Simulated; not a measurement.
# Phonon-limited resistivity of CaSi2 (P-3m1), part 2 of 5

Each step names its level of theory.

So far. Step 2 (Rough relaxation): The largest force is now 7.5e-4 eV/Å and the largest stress component 0.10 GPa.

## (3) Relaxing cell and atoms

Level of this step: DFT PBEsol, scalar-relativistic, plane waves, PAW.

Lattice constant and positions set the bands and the force constants, so the cell is relaxed first.

The input, input.yaml:

```yaml
crystal:
  lattice:
    - [3.9142040386, 0.0, 0.0]
    - [-1.9571020193, 3.389800133, 0.0]
    - [0.0, 0.0, 4.6296788224]
  atoms:
    - { symbol: Ca, position: [0.0, 0.0, 0.0] }
    - { symbol: Si, position: [0.3333333333, 0.6666666667, 0.4223520127] }
    - { symbol: Si, position: [0.6666666667, 0.3333333333, 0.5776479873] }
kpoints:
  mp_grid: { grid: [9, 9, 6] }
hamiltonian:
  xc: pbesol
scf:
  occupations: { method: gaussian, width: 0.1 }
output:
  forces: true
  stress: true
  eigenvalues: true
  write_density: true
  write_potential: true
  elf: true
  volumetric_format: npy
relax:
  adjacent_minimum: "off"
  f_tol: 0.005
  max_steps: 80
  cell: { stress_tol: 0.05 }
```

Command:

```
$ dft run input.yaml --threads 4 --pin off --max-ram 10240MiB --backend cpu --events-out ev --progress --plain --runs-dir out
```

Numbers of over 12 decimals in the logs are rounded to 6 here.

Output:

```text
[the first part of the log is left out]
  E_paw        = -1834.493273  (= ΣΔE_a)
  E_vpaw       = -69.589196  (= ΣTr[D̂ρ^β])
  E_aug_tail   = 0.000007  (compensation charges beyond the density's cutoff)
  E_ewald      = -909.849069
  E_core_change = 0.181916  (= ΣΔE_core)
  E_smearing   = -0.004857  (= −TS)
  E_closure    = 0.000000  (closes the sum)
  Σ components = -3037.952229   (vs F -3037.952229, Δ=0.00e0)
--- Forces (eV/Å), atoms counted from 1 ---
  atom   1  Ca    -0.00000000    -0.00000000     0.00000000
  atom   2  Si    -0.00000000    -0.00000000    -0.00010066
  atom   3  Si     0.00000000     0.00000000     0.00010066
  max |Σ_I F_I| component: 1.85e-17 eV/Å
--- Stress (GPa, compression-positive) ---
       -0.001322      -0.000000       0.000000
       -0.000000      -0.001322      -0.000000
        0.000000      -0.000000       0.017959
  P = ⅓ Tr σ = 0.0051 GPa (0.051 kbar)
--- Band table (eV; the first three rows and the last of 62) ---
[...]
--- Relaxed structure (6 steps of the walk, 6 accepted, 1 SCFs on fresh bases) ---
[...]
cell:  # Å, volume = 62.3442 Å³
    - [3.876251, 0, 0]
    - [-1.938125, 3.356932, 0]
    - [0, 0, 4.791172]
  atoms:
    - { symbol: Ca, position: [0, 0, 0] }
    - { symbol: Si, position: [0.333333, 0.666667, 0.414981] }
    - { symbol: Si, position: [0.666667, 0.333333, 0.585019] }
```

It took 5.9 s on 4 threads of Arm Neoverse V1, shared host; peak memory 0.42 GiB; 22 s of CPU time.

The steps of the relaxation:

```
step  energy less that of the first step (eV)  largest force component (eV/Å)  pressure (GPa)  volume (Å³)
   1                                   0.0000                          0.1485            0.09        61.43
   2                                  -0.0162                          0.1048            0.54        61.66
   3                                  -0.0193                          0.0348            0.08        62.41
   4                                  -0.0198                          0.0110            0.10        62.26
   5                                  -0.0198                          0.0033           -0.04        62.37
   6                                  -0.0198                          0.0001            0.00        62.34
   7                                  -0.0200                          0.0001            0.01        62.34
```

The log counts 1 steps on a newly chosen plane-wave basis, not all of them marked here; energy and pressure can jump at such steps.

```csv
"conventional cell, symmetrised",before,after,change
a (Å),3.914,3.876,-1.0 %
b (Å),3.914,3.876,-1.0 %
c (Å),4.630,4.791,+3.5 %
volume (Å³/atom),20.48,20.78,+1.5 %
```

The atoms that moved most (Å, as changes of fractional coordinates times the final cell):

```
atom     dx     dy      dz  length
 Si2  0.000  0.000  -0.035   0.035
 Si3  0.000  0.000   0.035   0.035
```

Final coordinates:

```xyz
3
Lattice="3.8763 0.0000 0.0000 -1.9381 3.3569 0.0000 0.0000 0.0000 4.7912" Properties=species:S:1:pos:R:3 pbc="T T T"
Ca    0.0000    0.0000    0.0000
Si    0.0000    2.2380    1.9882
Si    1.9381    1.1190    2.8029
```

This step gave:

```
pressure        : 0.005105 GPa
volume per atom : 20.78 Å³
```

Electrostatic potential energy in the ac plane at fractional y = 0.333, with atoms of Si within 0.2 Å of it. With pseudopotentials it is smooth inside the atoms' cores, unlike the true potential.

Values in eV, 17 rows by 14 columns, each cell a mean:
```
  6   4   3   3   5   7   9  10  11  11  11  10   9   8
  7   5   5   5   6   8   9  10  10  10  10  10   9   8
  8   7   7   7   8   8   9   8   7   7   7   8   8   8
  9   9   8   8   9   8   7   3   0  -3  -2   2   6   8
  9   9   9   9   9   7   4  -6 -19 -27 -23 -11   1   6
  8   9   9   9   9   6  -1 -24 -41 -47 -45 -31  -8   3
  7   8   9   9   8   4  -5 -32 -46 -47 -47 -39 -13   2
  7   7   7   7   7   4  -3 -28 -44 -47 -47 -35 -11   2
  6   6   5   5   6   5   1 -14 -31 -39 -36 -20  -3   4
  6   5   4   5   6   7   5  -1  -8 -14 -11  -3   3   6
  7   6   5   5   6   8   8   6   4   3   4   6   8   8
  8   7   6   6   7   9   9   9   9   8   8   9   9   9
  8   7   7   7   8   9  10  10  10  10  10  10  10   9
  8   7   7   7   8   9  10  10  11  11  11  11  10   9
  7   6   5   6   7   8   9  10  11  11  11  10  10   9
  6   4   3   4   5   7   9  10  11  11  11  10   9   8
  5   3   2   3   5   7   8  10  11  11  11  10   9   7
```
Columns run along a (3.9 Å; values clipped at the 3rd and 97th percentile), rows up along c (4.8 Å). Atoms in or near the plane, at fractional coordinates: Si at (0.67, 0.59).

ELF in the ac plane at fractional y = 0.333, with atoms of Si within 0.2 Å of it. It is the smooth field of the valence electrons, not physical close to the nuclei.

Values, 17 rows by 14 columns, each cell a mean:
```
0.07 0.11 0.14 0.11 0.07 0.07 0.17 0.45 0.63 0.71 0.67 0.52 0.26 0.11
0.07 0.06 0.07 0.06 0.06 0.13 0.35 0.69 0.82 0.86 0.85 0.74 0.48 0.21
0.15 0.06 0.04 0.05 0.10 0.30 0.61 0.84 0.90 0.92 0.91 0.86 0.70 0.43
0.31 0.15 0.09 0.11 0.23 0.51 0.74 0.87 0.90 0.91 0.91 0.88 0.79 0.62
0.46 0.28 0.19 0.23 0.39 0.62 0.76 0.80 0.78 0.76 0.77 0.79 0.78 0.69
0.57 0.42 0.33 0.37 0.52 0.67 0.73 0.60 0.46 0.45 0.44 0.54 0.70 0.71
0.63 0.51 0.43 0.47 0.59 0.71 0.72 0.49 0.34 0.46 0.37 0.40 0.66 0.73
0.68 0.58 0.50 0.54 0.65 0.74 0.75 0.53 0.30 0.27 0.26 0.42 0.70 0.76
0.69 0.60 0.53 0.56 0.66 0.74 0.76 0.63 0.41 0.26 0.32 0.55 0.74 0.76
0.67 0.60 0.55 0.57 0.64 0.70 0.72 0.68 0.57 0.47 0.51 0.64 0.71 0.71
0.61 0.59 0.57 0.58 0.61 0.62 0.62 0.60 0.56 0.53 0.54 0.58 0.61 0.62
0.55 0.57 0.57 0.57 0.56 0.53 0.50 0.46 0.44 0.43 0.43 0.45 0.48 0.51
0.41 0.43 0.44 0.44 0.42 0.39 0.34 0.29 0.27 0.26 0.26 0.28 0.31 0.36
0.22 0.23 0.23 0.23 0.23 0.22 0.20 0.18 0.16 0.15 0.15 0.16 0.19 0.21
0.10 0.11 0.11 0.11 0.10 0.10 0.10 0.11 0.11 0.12 0.11 0.11 0.10 0.10
0.07 0.11 0.14 0.11 0.07 0.05 0.07 0.11 0.15 0.17 0.16 0.12 0.08 0.06
0.08 0.14 0.17 0.14 0.08 0.05 0.08 0.19 0.30 0.37 0.34 0.23 0.11 0.06
```
Columns run along a (3.9 Å), rows up along c (4.8 Å). Atoms in or near the plane, at fractional coordinates: Si at (0.67, 0.59).

Valence density in the ac plane at fractional y = 0.333, with atoms of Si within 0.2 Å of it. It is the smooth field of the valence electrons, not physical close to the nuclei.

Ten even steps from '_' (0.05 e/Å³) to '@' (0.41 e/Å³), each cell a mean:
```
..::--::....__..............
..............::::----::....
....____....::==++****++--::
....____..::==##@@@@@@##++--
::......::==**@@@@@@@@@@##++
==::::::--++%%%%**==++%%%%**
++------==**@@%%--__::**@@%%
**======++##@@%%==..--##@@%%
**++++++**##@@@@##++**%%@@%%
++++++++++**##############**
================++++++======
----====------::::::::::::--
::::----::::................
..::::::....______________..
..::::::..__________________
..------..__________________
..--==--::__________________
```
Columns run along a (3.9 Å), rows up along c (4.8 Å). Atoms in or near the plane, at fractional coordinates: Si at (0.67, 0.59).

The largest force is now 1.0e-4 eV/Å and the largest stress component 0.018 GPa.

## (4) Relaxing tightly for phonons

Residual forces and stress shift phonon frequencies, so the cell is relaxed again, with tight thresholds and the mesh and smearing of this input.

The input, input.yaml:

```yaml
crystal:
  lattice:
    - [3.8762508997, 0.0, 0.0]
    - [-1.9381254498, 3.3569317506, 0.0]
    - [0.0, 0.0, 4.7911724619]
  atoms:
    - { symbol: Ca, position: [0.0, 0.0, 0.0] }
    - { symbol: Si, position: [0.3333333333, 0.6666666667, 0.4149805636] }
    - { symbol: Si, position: [0.6666666667, 0.3333333333, 0.5850194364] }
kpoints:
  mp_grid: { grid: [9, 9, 6] }
hamiltonian:
  xc: pbesol
scf:
  occupations: { method: methfessel_paxton, width: 0.2 }
output:
  forces: true
  stress: true
  eigenvalues: true
relax:
  adjacent_minimum: "off"
  f_tol: 0.001
  max_steps: 60
  cell: { stress_tol: 0.01 }
```

Output:

```text
[the first part of the log is left out]
  E_paw        = -1834.492811  (= ΣΔE_a)
  E_vpaw       = -69.588779  (= ΣTr[D̂ρ^β])
  E_aug_tail   = 0.000007  (compensation charges beyond the density's cutoff)
  E_ewald      = -909.795612
  E_core_change = 0.181916  (= ΣΔE_core)
  E_smearing   = -0.003274  (= −TS)
  E_closure    = -0.000000  (closes the sum)
  Σ components = -3037.951380   (vs F -3037.951380, Δ=0.00e0)
--- Forces (eV/Å), atoms counted from 1 ---
  atom   1  Ca     0.00000000     0.00000000     0.00000000
[...]
-0.000000       0.004227       0.000000
       -0.000000       0.000000       0.007109
  P = ⅓ Tr σ = 0.0052 GPa (0.052 kbar)
--- Band table (eV; the first three rows and the last of 62) ---
[...]
--- Relaxed structure (2 steps of the walk, 2 accepted, 1 SCFs on fresh bases) ---
[...]
cell:  # Å, volume = 62.3546 Å³
    - [3.875994, -2.8865661913838424e-11, 0]
    - [-1.937997, 3.356709, 0]
    - [0, 0, 4.792609]
  atoms:
    - { symbol: Ca, position: [0, 0, 0] }
    - { symbol: Si, position: [0.333333, 0.666667, 0.414959] }
    - { symbol: Si, position: [0.666667, 0.333333, 0.585041] }
```

It took 2.6 s on 4 threads; peak memory 0.42 GiB; 9.6 s of CPU time.

Little changed from the start: no atom moved by 0.005 Å and no cell edge by 0.1 %.

This step gave:

```yaml
pressure: 0.005187 GPa
```

The largest force is now 7.9e-4 eV/Å and the largest stress component 0.0071 GPa, small enough for phonons.

(Part 2 of 5 ends here.)

[Logs are printed without paths, hosts, clocks, repeated set-up lines and the standing remarks that a program may print on its own settings, such as how far it seeks lower states.]

[Hosts, paths, dates, database ids (printed as entryN), source tags and the programs' standing remarks are cut or masked in the printed files.]
